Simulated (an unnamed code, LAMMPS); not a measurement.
**What do other settings change for glassy 85GeO2-15Li2O (mol %) (78 atoms)?**

Density of this cell: 3.61 g/cm³. The cell holds 78 atoms: 22 Ge, 8 Li and 48 O. Its edges and angles: a = 10.364 Å, b = 10.364 Å, c = 10.364 Å, α = 90.0°, β = 90.0°, γ = 90.0°. 78 atoms (22 Ge, 8 Li, 48 O) placed at random at 3.6 g/cm³, melted at 4000 K for 10 ps at fixed volume with the Morse and Coulomb pair potential with partial charges (Pedone, Malavasi, Menziani, Cormack and Segre, J. Phys. Chem. B 110, 11780 (2006)). Quenched from 4000 K to 300 K at 10 K/ps and fixed volume, held 10 ps at zero pressure.

Geometry: as in the input.

Reference run: Kohn-Sham DFT, PBE, PAW (set soft_2), plane waves (unnamed code), cutoff 420 eV, Γ point, fixed occupations.

| Property | Result |
| --- | --- |
| r.m.s. force component | 1.172 eV/Å |
| pressure | 6.845 GPa |
| gap (highest filled to lowest empty level) | 1.444 eV |
| SCF cycles | 9 |
| time | 40 s on 4 threads of Arm Neoverse N1, shared host |

Variants, in no order:
A. cutoff 200 eV
B. support functions medium
C. functional r2SCAN (500 eV)
D. functional PBEsol

**Question.** Rank the variants by how far their forces lie from the reference's, least first.

B, D, C, A.

| variant | Δ force, r.m.s. (meV/Å) | share of r.m.s. force (%) |
| --- | --- | --- |
| B. support functions medium | 4.27 | 0.364 |
| D. functional PBEsol | 99.8 | 8.52 |
| C. functional r2SCAN (500 eV) | 164 | 14.0 |
| A. cutoff 200 eV | 285 | 24.3 |

[Hosts, paths, dates, database ids (printed as entryN), source tags and the programs' standing remarks are cut or masked in the printed files.]
